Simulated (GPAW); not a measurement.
# Zn K edge and coordination

What changes at the Zn K edge between sites of different coordination?

Each spectrum comes from a core-hole supercell calculation (GPAW, LDA, full core hole (charged cell), supercells with 5.1 to 5.6 Å between holes, Gaussian full width 1.67 eV up to 4 eV, rising linearly to 3.5 eV at 25 eV). Logs are left out.

### 1. The absorbers

| crystal | absorber's surroundings | own zero (eV) | rising edge (eV) | first and strongest maxima up to 30 eV above its own zero, eV (height) |
| --- | --- | --- | --- | --- |
| ZnO (zincite, P6_3mc) | 4 O at 1.97 Å (tetrahedral, site symmetry 3m) | 9639.4 | 9643.8 | 11.2 eV (2.29) and 21.2 eV (1.20) |
| TiZnO3 (R-3) | 3 O at 2.05 Å and 3 O at 2.26 Å (distorted octahedral, site symmetry 3) | 9641.4 | 9646.2 | 6.8 eV (3.02) and 12.2 eV (1.12) |

The rising edge is the photon energy at which the scaled intensity last rises through 0.6 before the main maximum (total-energy differences plus the lowest empty eigenvalue of the charged cell, less 30.8 eV, the free-atom term for the hole's spin); it carries a common error. In the free atom LDA prices this hole about 19 eV below PBE, which is itself good to a few eV.

### 2. The spectra

Energy from 9639.4 eV, the lowest zero; each curve has a mean of 1 over its first 20 eV:

| E (eV) | ZnO | TiZnO3 |
| --- | --- | --- |
| -2.00 | 0.00 | 0.00 |
| -1.25 | 0.00 | 0.00 |
| -0.50 | 0.00 | 0.00 |
| 0.25 | 0.00 | 0.00 |
| 1.00 | 0.01 | 0.02 |
| 1.75 | 0.03 | 0.08 |
| 2.50 | 0.06 | 0.18 |
| 3.25 | 0.19 | 0.20 |
| 4.00 | 0.45 | 0.18 |
| 4.75 | 0.75 | 0.27 |
| 5.50 | 0.98 | 0.30 |
| 6.25 | 1.15 | 0.38 |
| 7.00 | 1.29 | 0.97 |
| 7.75 | 1.38 | 2.08 |
| 8.50 | 1.45 | 2.95 |
| 9.25 | 1.62 | 2.78 |
| 10.00 | 1.94 | 2.05 |
| 10.75 | 2.23 | 1.64 |
| 11.50 | 2.25 | 1.40 |
| 12.25 | 1.89 | 1.14 |
| 13.00 | 1.42 | 1.05 |
| 13.75 | 1.16 | 1.11 |
| 14.50 | 1.03 | 1.11 |
| 15.25 | 0.87 | 1.03 |
| 16.00 | 0.70 | 0.94 |
| 16.75 | 0.62 | 0.84 |
| 17.50 | 0.63 | 0.72 |
| 18.25 | 0.72 | 0.63 |
| 19.00 | 0.88 | 0.58 |
| 19.75 | 1.04 | 0.57 |
| 20.50 | 1.16 | 0.57 |
| 21.25 | 1.20 | 0.57 |
| 22.00 | 1.16 | 0.57 |
| 22.75 | 1.09 | 0.57 |
| 23.50 | 1.02 | 0.57 |
| 24.25 | 0.96 | 0.55 |
| 25.00 | 0.91 | 0.53 |
| 25.75 | 0.86 | 0.51 |
| 26.50 | 0.82 | 0.51 |
| 27.25 | 0.79 | 0.53 |
| 28.00 | 0.79 | 0.56 |
| 28.75 | 0.79 | 0.59 |
| 29.50 | 0.80 | 0.61 |
| 30.25 | 0.79 | 0.60 |
| 31.00 | 0.76 | 0.58 |
| 31.75 | 0.71 | 0.58 |

### 3. Reading

After the best relative shift (up to 4 eV allowed) the shapes differ by 45 % r.m.s. (of the curve's own r.m.s. level). Between 0 and 30 eV on the axis shown, they part most near 8.6 eV, where TiZnO3 (R-3) is higher by 1.5. The rising edges span 2.3 eV, lowest for ZnO (zincite, P6_3mc). The higher edge belongs to the site with more neighbours (6 against 4). A K edge sees empty p states on the absorber.

The script folds with a Gaussian, whereas the core hole's own line is a Lorentzian, so the onset is too steep and the first peak too high. Lifetime broadening is put in by hand, and intensities beyond about 20 eV depend on it. Meshes are coarse enough for small ripples in TiZnO3 (R-3). All cells keep the holes under 6.5 Å apart, so shapes are probably not fully converged. The structures are entries of the Crystallography Open Database and the Materials Project (computed), used as given.

Measured cost of this study's runs, whether or not they are used above (GPAW, LDA, cutoff 500 eV), all on 4 MPI ranks of Intel Xeon 6975P-C (Granite Rapids), shared host:

| run | formula | atoms | k-mesh | spectrum's k-mesh | empty bands | core hole | wall time |
| --- | --- | --- | --- | --- | --- | --- | --- |
| SCF | TiZnO3 | 10 | 6×6×6 | – | – | – | 82 s |
| SCF | TiZnO3 | 10 | 5×5×5 | – | – | – | 47 s |
| core-level spectrum | TiZnO3 | 10 | 5×5×5 | 5×5×5 | 77 | FCH | 1.8 min |
| SCF | ZnO | 4 | 9×9×5 | – | – | – | 23 s |
| SCF | ZnO | 12 | 4×4×4 | – | – | – | 54 s |
| core-level spectrum | ZnO | 12 | 4×4×4 | 5×5×5 | 88 | FCH | 2.9 min |

[Hosts, paths, dates, database ids (printed as entryN), source tags and the programs' standing remarks are cut or masked in the printed files.]
